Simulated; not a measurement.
# BaH2 (Pnma): V_Ba, q = −2

Wanted: the geometry of V_Ba at charge −2 in BaH2 (Pnma), and the states that it brings. We take a cell of 72 host atoms with 1 Ba taken out.

Program: an electronic-structure code. Level of theory: plane-wave PAW DFT, LDA; relaxation and single points of a defect supercell at fixed charge in a uniform background. Results are calculated unless marked as measured.

### Step 1. The starting structure

The cell holds 71 atoms: 23 Ba and 48 H. Its edges and angles: a = 13.063 Å, b = 12.220 Å, c = 7.639 Å, α = 90.0°, β = 90.0°, γ = 90.0°. It derives from BaH2 (space group Pnma). Nearest the centre at fractional (0.380, 0.417, 0.389): H21 at 2.52 Å, H11 at 2.54 Å, H22 at 2.54 Å, H59 at 2.57 Å, H16 at 2.76 Å, H6 at 2.83 Å, H17 at 2.83 Å, H8 at 2.90 Å. The cell carries charge −2.

The host's dielectric constants go in as inputs: (4.77, 4.66, 4.90) for the electrons alone, (10.00, 9.78, 11.08) with the ions, computed on the host (DFPT, LDA).

The cell's shortest repeat is 7.6 Å.

### Step 2. Geometry, LDA

The atoms start from small random displacements, which break the site symmetry. Forces are taken at the zone centre alone. The cell holds 2 electrons more than the neutral one, with a uniform background that keeps it neutral on the whole.

qm2.relax/input.yaml

```yaml
crystal:
  lattice:
    - [13.06312249, 0.0, 0.0]
    - [0.0, 12.21995254, 0.0]
    - [0.0, 0.0, 7.63914472]
  atoms:
    - { symbol: Ba, position: [0.3798617, 0.08333333, 0.3885189] }
    - { symbol: Ba, position: [0.1201383, 0.25, 0.6114811] }
    - { symbol: Ba, position: [0.1298617, 0.08333333, 0.1114811] }
    - { symbol: Ba, position: [0.3701383, 0.25, 0.8885189] }
    - { symbol: H, position: [0.26372825, 0.08333333, 0.68977124] }
    - { symbol: H, position: [0.23627175, 0.25, 0.31022876] }
    - { symbol: H, position: [0.01372825, 0.08333333, 0.81022876] }
    - { symbol: H, position: [0.48627175, 0.25, 0.18977124] }
    - { symbol: H, position: [0.17501861, 0.25, 0.92822954] }
    - { symbol: H, position: [0.32498139, 0.08333333, 0.07177046] }
    - { symbol: H, position: [0.42501861, 0.25, 0.57177046] }
    - { symbol: H, position: [0.07498139, 0.08333333, 0.42822954] }
    - { symbol: Ba, position: [0.1201383, 0.58333333, 0.6114811] }
    - { symbol: Ba, position: [0.1298617, 0.41666667, 0.1114811] }
    - { symbol: Ba, position: [0.3701383, 0.58333333, 0.8885189] }
    - { symbol: H, position: [0.26372825, 0.41666667, 0.68977124] }
    - { symbol: H, position: [0.23627175, 0.58333333, 0.31022876] }
    - { symbol: H, position: [0.01372825, 0.41666667, 0.81022876] }
    - { symbol: H, position: [0.48627175, 0.58333333, 0.18977124] }
    - { symbol: H, position: [0.17501861, 0.58333333, 0.92822954] }
    - { symbol: H, position: [0.32498139, 0.41666667, 0.07177046] }
    - { symbol: H, position: [0.42501861, 0.58333333, 0.57177046] }
    - { symbol: H, position: [0.07498139, 0.41666667, 0.42822954] }
    - { symbol: Ba, position: [0.3798617, 0.75, 0.3885189] }
    - { symbol: Ba, position: [0.1201383, 0.91666667, 0.6114811] }
    - { symbol: Ba, position: [0.1298617, 0.75, 0.1114811] }
    - { symbol: Ba, position: [0.3701383, 0.91666667, 0.8885189] }
    - { symbol: H, position: [0.26372825, 0.75, 0.68977124] }
    - { symbol: H, position: [0.23627175, 0.91666667, 0.31022876] }
    - { symbol: H, position: [0.01372825, 0.75, 0.81022876] }
    - { symbol: H, position: [0.48627175, 0.91666667, 0.18977124] }
    - { symbol: H, position: [0.17501861, 0.91666667, 0.92822954] }
    - { symbol: H, position: [0.32498139, 0.75, 0.07177046] }
    - { symbol: H, position: [0.42501861, 0.91666667, 0.57177046] }
    - { symbol: H, position: [0.07498139, 0.75, 0.42822954] }
    - { symbol: Ba, position: [0.8798617, 0.08333333, 0.3885189] }
    - { symbol: Ba, position: [0.6201383, 0.25, 0.6114811] }
    - { symbol: Ba, position: [0.6298617, 0.08333333, 0.1114811] }
    - { symbol: Ba, position: [0.8701383, 0.25, 0.8885189] }
    - { symbol: H, position: [0.76372825, 0.08333333, 0.68977124] }
    - { symbol: H, position: [0.73627175, 0.25, 0.31022876] }
    - { symbol: H, position: [0.51372825, 0.08333333, 0.81022876] }
    - { symbol: H, position: [0.98627175, 0.25, 0.18977124] }
    - { symbol: H, position: [0.67501861, 0.25, 0.92822954] }
    - { symbol: H, position: [0.82498139, 0.08333333, 0.07177046] }
    - { symbol: H, position: [0.92501861, 0.25, 0.57177046] }
    - { symbol: H, position: [0.57498139, 0.08333333, 0.42822954] }
    - { symbol: Ba, position: [0.8798617, 0.41666667, 0.3885189] }
    - { symbol: Ba, position: [0.6201383, 0.58333333, 0.6114811] }
    - { symbol: Ba, position: [0.6298617, 0.41666667, 0.1114811] }
    - { symbol: Ba, position: [0.8701383, 0.58333333, 0.8885189] }
    - { symbol: H, position: [0.76372825, 0.41666667, 0.68977124] }
    - { symbol: H, position: [0.73627175, 0.58333333, 0.31022876] }
    - { symbol: H, position: [0.51372825, 0.41666667, 0.81022876] }
    - { symbol: H, position: [0.98627175, 0.58333333, 0.18977124] }
    - { symbol: H, position: [0.67501861, 0.58333333, 0.92822954] }
    - { symbol: H, position: [0.82498139, 0.41666667, 0.07177046] }
    - { symbol: H, position: [0.92501861, 0.58333333, 0.57177046] }
    - { symbol: H, position: [0.57498139, 0.41666667, 0.42822954] }
    - { symbol: Ba, position: [0.8798617, 0.75, 0.3885189] }
    - { symbol: Ba, position: [0.6201383, 0.91666667, 0.6114811] }
    - { symbol: Ba, position: [0.6298617, 0.75, 0.1114811] }
    - { symbol: Ba, position: [0.8701383, 0.91666667, 0.8885189] }
    - { symbol: H, position: [0.76372825, 0.75, 0.68977124] }
    - { symbol: H, position: [0.73627175, 0.91666667, 0.31022876] }
    - { symbol: H, position: [0.51372825, 0.75, 0.81022876] }
    - { symbol: H, position: [0.98627175, 0.91666667, 0.18977124] }
    - { symbol: H, position: [0.67501861, 0.91666667, 0.92822954] }
    - { symbol: H, position: [0.82498139, 0.75, 0.07177046] }
    - { symbol: H, position: [0.92501861, 0.91666667, 0.57177046] }
    - { symbol: H, position: [0.57498139, 0.75, 0.42822954] }
  host:
    repeats: [2, 3, 1]
    atoms:
      - { symbol: Ba, position: [0.75972341, 0.25, 0.3885189] }
      - { symbol: Ba, position: [0.24027659, 0.75, 0.6114811] }
      # ... 10 more atoms of the perfect host
total_charge: -2
basis:
  ecutwfc: 420
  xc_grid: 2
hamiltonian:
  xc: lda
kpoints:
  mp_grid: { grid: [1, 1, 1] }
scf:
  occupations: { method: fixed }
  max_iter: 100
output:
  forces: true
  charged_corrections:
    epsilon: [4.77, 4.66, 4.9]
    static_epsilon: [10.0, 9.78, 11.08]
    defect_position: [0.38026, 0.416667, 0.387114]
relax:
  f_tol: 0.02
  max_steps: 80
  random_displacement: { seed: 3630 }
checkpoint:
  write: "../qm2.relax.run"
  compress: false
  write_wavefunctions: true
  write_every: 100000
```

On the command line:

```bash
> dft run input.yaml --threads 4 --pin off --max-ram 6594MiB --backend cpu --events-out ev --progress --plain --runs-dir out
```

Numbers of over 12 decimals in the logs are rounded to 6 here.

Log:

```text
[... repeated set-up lines and file paths are left out, and long positions are rounded to six places ...]
Engine: dft, aarch64-unknown-linux-gnu
Pseudopotentials: kind: paw
Pseudopotential: Ba, paw, valence charge 10, recommended cutoff 420 eV (normal), Ba.paw
Pseudopotential: H, paw, valence charge 1, recommended cutoff 420 eV (normal), H.paw
Functional definition: SPW92
  exchange = slater_x
  correlation = pw_c
Crystal: 71 atoms, lattice volume = 1219.442 Å³
Basis set: ecut = 420 eV, 23851 PW (Γ), exchange–correlation on 180×180×108 points (8 copies of the dense FFT grid, shifted against one another)
Bands: 211, of which v1, the nominal top of the filled ones, is band 140 counted from 1 (139 counted from 0)
Symmetry: 1 space group operations
k-points: 1
Non-local potential: Ba, projectors of the file, l = 0: 3, l = 1: 2, l = 2: 2, l = 3: 2
Non-local potential: H, projectors of the file, l = 0: 2, l = 1: 1
PAW form: soft (Blöchl's): semilocal exchange-correlation on the pseudo side does not see the compensation charge
PAW frozen core: Ba, regenerated for the run's functional, and the local potential with it (the file was generated under x = pbe(κ = 0.804, μ = 0.219515), c = pbe(β = 0.066725))
PAW one-centre angular grid: Ba, 194 points (default); XC on 64 Gauss nodes
PAW one-centre angular grid: H, 110 points (default); XC on 64 Gauss nodes
Initial density: superposition of atomic densities (neutral atoms scaled as one to the charged cell's electrons: chi_scale 0, normalization atom), corrected by the library's trained network
Initial wavefunctions: pseudopotential atomic-orbital guess
Functional: x = slater, c = lda
SCF iter   1: F=—  HF=-133699.170405 eV  |F-HF|=—  |Δ(HF+E_count)|=         —  Δρ=8.77e-3  dr2=9.52e-1  ethr=1.77e-3  ⟨swp⟩=7.0  Hψ=715  notcnv=0  defer=69
preconditioner: auto → Resta (q_TF=auto, 2.135 Å⁻¹)  ε∞=2.8  [insulator: Δε(μ)=1.826 eV  Ē_g=12.215 eV  n_scr=196 (ndim 8)  ℏωp=16.3 eV  f_vac=0.007  ε∞_Penn≈2.8]
SCF iter   2: F=—  HF=-133698.926261 eV  |F-HF|=—  |Δ(HF+E_count)|=   2.44e-1  Δρ=3.96e-3  dr2=1.82e-1  ethr=3.40e-4  ⟨swp⟩=4.0  Hψ=226  notcnv=0  defer=69
SCF iter   3: F=—  HF=-133698.869980 eV  |F-HF|=—  |Δ(HF+E_count)|=   5.63e-2  Δρ=5.69e-4  dr2=5.14e-3  ethr=6.50e-5  ⟨swp⟩=4.0  Hψ=198  notcnv=0  defer=69
SCF iter   4: F=—  HF=-133698.869779 eV  |F-HF|=—  |Δ(HF+E_count)|=   2.01e-4  Δρ=1.47e-4  dr2=3.52e-4  ethr=1.83e-6  ⟨swp⟩=3.0  Hψ=392  notcnv=0  defer=69
SCF iter   5: F=—  HF=-133698.869831 eV  |F-HF|=—  |Δ(HF+E_count)|=   5.22e-5  Δρ=3.32e-5  dr2=2.84e-5  ethr=1.26e-7  ⟨swp⟩=2.0  Hψ=204  notcnv=0  defer=69
SCF iter   6: F=-133698.869834 eV  HF=-133698.869833 eV  |F-HF|=8.85e-7  |Δ(HF+E_count)|=   1.91e-6  Δρ=8.09e-6  dr2=2.02e-6  ethr=3.57e-9  ⟨swp⟩=6.0  Hψ=679  notcnv=0
SCF 1 converged in 6 iterations: F = -133698.869834 eV  dr2 = 2.02e-6
  greatest PAW one-centre occupation: 0.956 electrons in one spin orbital (limit 2), on the Ba atom at site 61 (counted from 0), in its partial waves of l = 0
relax step   1: F+E_penalty+E_count = -133698.86983392 eV  Δ(F+E_penalty+E_count) = +0.000e0 eV  max|allowed force component| = 1.123e0 eV/Å  Δτ_max = 0.0000 Å  (6 SCF iters, dr2 threshold 1.00e-5 eV, accepted)
[... the SCF cycles and remarks between the steps are left out from here to the last step ...]
relax step   2: F+E_penalty+E_count = -133700.54722478 eV  Δ(F+E_penalty+E_count) = -1.677e0 eV  max|allowed force component| = 4.282e-1 eV/Å  Δτ_max = 0.1950 Å  (5 SCF iters, dr2 threshold 7.89e-5 eV, accepted)
relax step   3: F+E_penalty+E_count = -133701.11409211 eV  Δ(F+E_penalty+E_count) = -5.669e-1 eV  max|allowed force component| = 2.700e-1 eV/Å  Δτ_max = 0.1973 Å  (5 SCF iters, dr2 threshold 1.15e-5 eV, accepted)
relax step   4: F+E_penalty+E_count = -133701.40567202 eV  Δ(F+E_penalty+E_count) = -2.916e-1 eV  max|allowed force component| = 1.742e-1 eV/Å  Δτ_max = 0.1941 Å  (5 SCF iters, dr2 threshold 1.06e-5 eV, accepted)
relax step   5: F+E_penalty+E_count = -133701.53770429 eV  Δ(F+E_penalty+E_count) = -1.320e-1 eV  max|allowed force component| = 1.304e-1 eV/Å  Δτ_max = 0.1952 Å  (5 SCF iters, dr2 threshold 1.21e-5 eV, accepted)
relax step   6: F+E_penalty+E_count = -133701.60688084 eV  Δ(F+E_penalty+E_count) = -6.918e-2 eV  max|allowed force component| = 1.510e-1 eV/Å  Δτ_max = 0.1958 Å  (5 SCF iters, dr2 threshold 7.08e-6 eV, accepted)
relax step   7: F+E_penalty+E_count = -133701.65743204 eV  Δ(F+E_penalty+E_count) = -5.055e-2 eV  max|allowed force component| = 1.680e-1 eV/Å  Δτ_max = 0.2000 Å  (5 SCF iters, dr2 threshold 1.28e-5 eV, accepted)
relax step   8: F+E_penalty+E_count = -133701.70806137 eV  Δ(F+E_penalty+E_count) = -5.063e-2 eV  max|allowed force component| = 1.099e-1 eV/Å  Δτ_max = 0.1950 Å  (4 SCF iters, dr2 threshold 2.82e-5 eV, accepted)
relax step   9: F+E_penalty+E_count = -133701.76215954 eV  Δ(F+E_penalty+E_count) = -5.410e-2 eV  max|allowed force component| = 8.320e-2 eV/Å  Δτ_max = 0.2000 Å  (5 SCF iters, dr2 threshold 5.18e-6 eV, accepted)
relax step  10: F+E_penalty+E_count = -133701.76996175 eV  Δ(F+E_penalty+E_count) = -7.802e-3 eV  max|allowed force component| = 3.166e-2 eV/Å  Δτ_max = 0.0343 Å  (5 SCF iters, dr2 threshold 2.96e-6 eV, accepted)
SCF iter   1: F=—  HF=-133701.771097 eV  |F-HF|=—  |Δ(HF+E_count)|=         —  Δρ=2.81e-4  dr2=1.46e-3  ethr=5.28e-6  ⟨swp⟩=5.0  Hψ=322  notcnv=0  defer=69
SCF iter   2: F=—  HF=-133701.770810 eV  |F-HF|=—  |Δ(HF+E_count)|=   2.86e-4  Δρ=1.48e-4  dr2=3.46e-4  ethr=5.23e-7  ⟨swp⟩=1.0  Hψ=219  notcnv=0  defer=67
SCF iter   3: F=—  HF=-133701.770714 eV  |F-HF|=—  |Δ(HF+E_count)|=   9.65e-5  Δρ=1.60e-5  dr2=5.02e-6  ethr=1.23e-7  ⟨swp⟩=2.0  Hψ=192  notcnv=0  defer=67
SCF iter   4: F=—  HF=-133701.770835 eV  |F-HF|=—  |Δ(HF+E_count)|=   1.22e-4  Δρ=4.82e-6  dr2=4.36e-7  ethr=1.79e-9  ⟨swp⟩=2.0  Hψ=243  notcnv=0  defer=67
SCF iter   5: F=-133701.770835 eV  HF=-133701.770835 eV  |F-HF|=8.73e-10  |Δ(HF+E_count)|=   1.15e-7  Δρ=9.49e-7  dr2=3.55e-8  ethr=3.57e-11  ⟨swp⟩=4.0  Hψ=635  notcnv=0
SCF 11 converged in 5 iterations: F = -133701.770835 eV  dr2 = 3.55e-8
relax step  11: F+E_penalty+E_count = -133701.77083546 eV  Δ(F+E_penalty+E_count) = -8.737e-4 eV  max|allowed force component| = 5.563e-3 eV/Å  Δτ_max = 0.0123 Å  (5 SCF iters, accepted)
NSCF: frozen V_eff on 1 k-points
the band table was solved once a step of the walk had ended and its energy, with any forces and stress, was formed, with the checks that follow a solve (1178 applications of the Hamiltonian). They found nothing against the state; [...]
SCF converged after 5 iterations
Free energy (F): -133701.770835 eV
Harris-Foulkes:  -133701.770835 eV  (|F-HF|=8.73e-10)
Internal energy: -133701.770835 eV  (E = F + TS)
E sigma→0 (E₀):  -133701.770835 eV
Fermi energy:    5.193712 eV
--- Per-component energies (eV) ---
  E_band       = -1442.866530
  E_kinetic    = 4548.294345
  E_local      = -7518.563013  (includes V_loc(G=0)·N_el)
  E_nonlocal   = 1446.690554
  E_hartree    = 2354.771048
  E_xc         = -4289.535460
  E_vxc        = -3712.589792  (∫ρ·V_xc dr)
  E_paw        = -116348.709815  (= ΣΔE_a)
  E_vpaw       = -916.184115  (= ΣTr[D̂ρ^β])
  E_aug_tail   = -0.052700  (compensation charges beyond the density's cutoff)
  E_ewald      = -13901.163653
  E_core_change = 6.497859  (= ΣΔE_core)
  E_smearing   = -0.000000  (= −TS)
  E_closure    = -0.000000  (closes the sum)
  E_deformation_potential = -28.888509  (in the stress; not in F)
  Σ components = -133701.770835   (vs F -133701.770835, Δ=0.00e0)
--- Forces (eV/Å), atoms counted from 1 ---
  atom   1  Ba     0.00204193    -0.00459992    -0.00080522
  atom   2  Ba    -0.00280393    -0.00386240    -0.00053382
  [... 3 atoms left out ...]
  atom   6  H      0.00110567     0.00192628     0.00084919
  [... 1 atom left out ...]
  atom   8  H     -0.00148130     0.00075287    -0.00150840
  [... 2 atoms left out ...]
  atom  11  H     -0.00107642     0.00217906    -0.00049774
  [... 4 atoms left out ...]
  atom  16  H      0.00160407    -0.00038591    -0.00146827
  atom  17  H      0.00119766    -0.00200619     0.00055328
  [... 1 atom left out ...]
  atom  19  H     -0.00120926    -0.00085779    -0.00141177
  [... 1 atom left out ...]
  atom  21  H      0.00067895    -0.00024063    -0.00007587
  atom  22  H     -0.00134172    -0.00194581    -0.00010916
  [... 31 atoms left out ...]
  atom  54  H     -0.00054052    -0.00039373     0.00031038
  [... 4 atoms left out ...]
  atom  59  H      0.00176252    -0.00045141     0.00027181
  [... 12 atoms left out ...]
  max |Σ_I F_I| component: 4.24e-5 eV/Å
--- Charged-cell corrections in eV (Makov–Payne, q = -2.000 e, ε = [10.000, 9.780, 11.080]) ---
  F (periodic)     = -133701.770835  (uncorrected; the corrections below are reported, never added to it)
  E_corr1          = +0.659820  (monopole, q²α_M/2ε̄L, of the cell on which ε is isotropic)
  F Makov-Payne    = -133701.111015  (F + E_corr1; no measured alignment; for a localised charge, not one spread in a band: unchecked)
  no potential alignment in this run, which stands beside a crystal: run the host's input off dft write-host-input, and read the two finished runs by dft place-levels (neither reads a slab, a wire or a sheet, whose cell leaves a vacuum)
--- Band table (eV) ---
  k-point 0: bands = ["-21.0869", "-21.0388", "-21.0289", "-21.0197", [... 203 left out ...] "11.2999", "11.3363", "11.3465", "11.4071"]
--- Relaxed structure (11 steps of the walk, 11 accepted, 0 SCFs on fresh bases) ---
  F+E_penalty+E_count = -133701.77083546 eV   max|allowed force component| = 5.563e-3 eV/Å
  atoms:
    - { symbol: Ba, position: [0.381999, 0.090998, 0.376773] }
    - { symbol: Ba, position: [0.117685, 0.253934, 0.619989] }
    [... 3 atoms left out ...]
    - { symbol: H, position: [0.221822, 0.228822, 0.316405] }
    [... 1 atom left out ...]
    - { symbol: H, position: [0.491931, 0.221884, 0.151843] }
    [... 2 atoms left out ...]
    - { symbol: H, position: [0.433289, 0.248572, 0.567217] }
    [... 4 atoms left out ...]
    - { symbol: H, position: [0.239773, 0.417435, 0.771801] }
    - { symbol: H, position: [0.221810, 0.606044, 0.316419] }
    [... 1 atom left out ...]
    - { symbol: H, position: [0.491934, 0.612992, 0.151789] }
    [... 1 atom left out ...]
    - { symbol: H, position: [0.367852, 0.417439, 0.076266] }
    - { symbol: H, position: [0.433303, 0.586249, 0.567148] }
    [... 31 atoms left out ...]
    - { symbol: H, position: [0.515796, 0.417449, 0.794401] }
    [... 4 atoms left out ...]
    - { symbol: H, position: [0.664103, 0.417448, 0.422081] }
    [... 12 atoms left out ...]
```

Wall time 44 s (4 threads of Arm Neoverse V2, shared host); peak memory 1 GiB.

Step by step:

| step | energy less that of the first step (eV) | largest force component (eV/Å) |
| --- | --- | --- |
| 1 | 0.0000 | 1.1235 |
| 2 | -1.6774 | 0.4282 |
| 3 | -2.2443 | 0.2700 |
| 4 | -2.5358 | 0.1742 |
| 5 | -2.6679 | 0.1304 |
| 6 | -2.7370 | 0.1510 |
| 7 | -2.7876 | 0.1680 |
| 8 | -2.8382 | 0.1099 |
| 9 | -2.8923 | 0.0832 |
| 10 | -2.9001 | 0.0317 |
| 11 | -2.9010 | 0.0056 |

The atoms that moved most (Å, from the sites as typed, ahead of the random displacement, the mean shift of all atoms taken out):

| atom | dx | dy | dz | length |
| --- | --- | --- | --- | --- |
| H59 | 1.159 | 0.000 | -0.055 | 1.161 |
| H16 | -0.318 | 0.000 | 0.618 | 0.695 |
| H21 | 0.555 | 0.000 | 0.026 | 0.556 |
| Ba50 | -0.499 | 0.000 | 0.056 | 0.502 |
| H19 | 0.069 | 0.353 | -0.298 | 0.467 |
| H8 | 0.069 | -0.353 | -0.298 | 0.467 |
| H57 | -0.411 | 0.000 | 0.043 | 0.413 |
| Ba14 | 0.371 | 0.000 | 0.093 | 0.382 |

The largest force component ends at 0.0056 eV/Å, within the tolerance of 0.02 eV/Å. The energy fell by 2.90 eV, counted from the randomly displaced start.

The atoms nearest to the centre after the run:

| atom | distance (Å) |
| --- | --- |
| H21 | 2.391 |
| H11 | 2.563 |
| H22 | 2.578 |
| H6 | 3.136 |
| H17 | 3.150 |
| H8 | 3.328 |
| H19 | 3.342 |
| Ba50 | 3.449 |
| H16 | 3.453 |

(Continued in part 2 of 2.)

[Logs are printed without paths, hosts, clocks, repeated set-up lines and the standing remarks that a program may print on its own settings, such as how far it seeks lower states.]

[Hosts, paths, dates, database ids (printed as entryN), source tags and the programs' standing remarks are cut or masked in the printed files.]

[A defect's name tells the site on which it was built; relaxed atoms can leave that site.]

[For some hosts the program warned that the k-mesh of the response run may be too coarse for force constants and the static dielectric constant; such warnings are not shown here.]
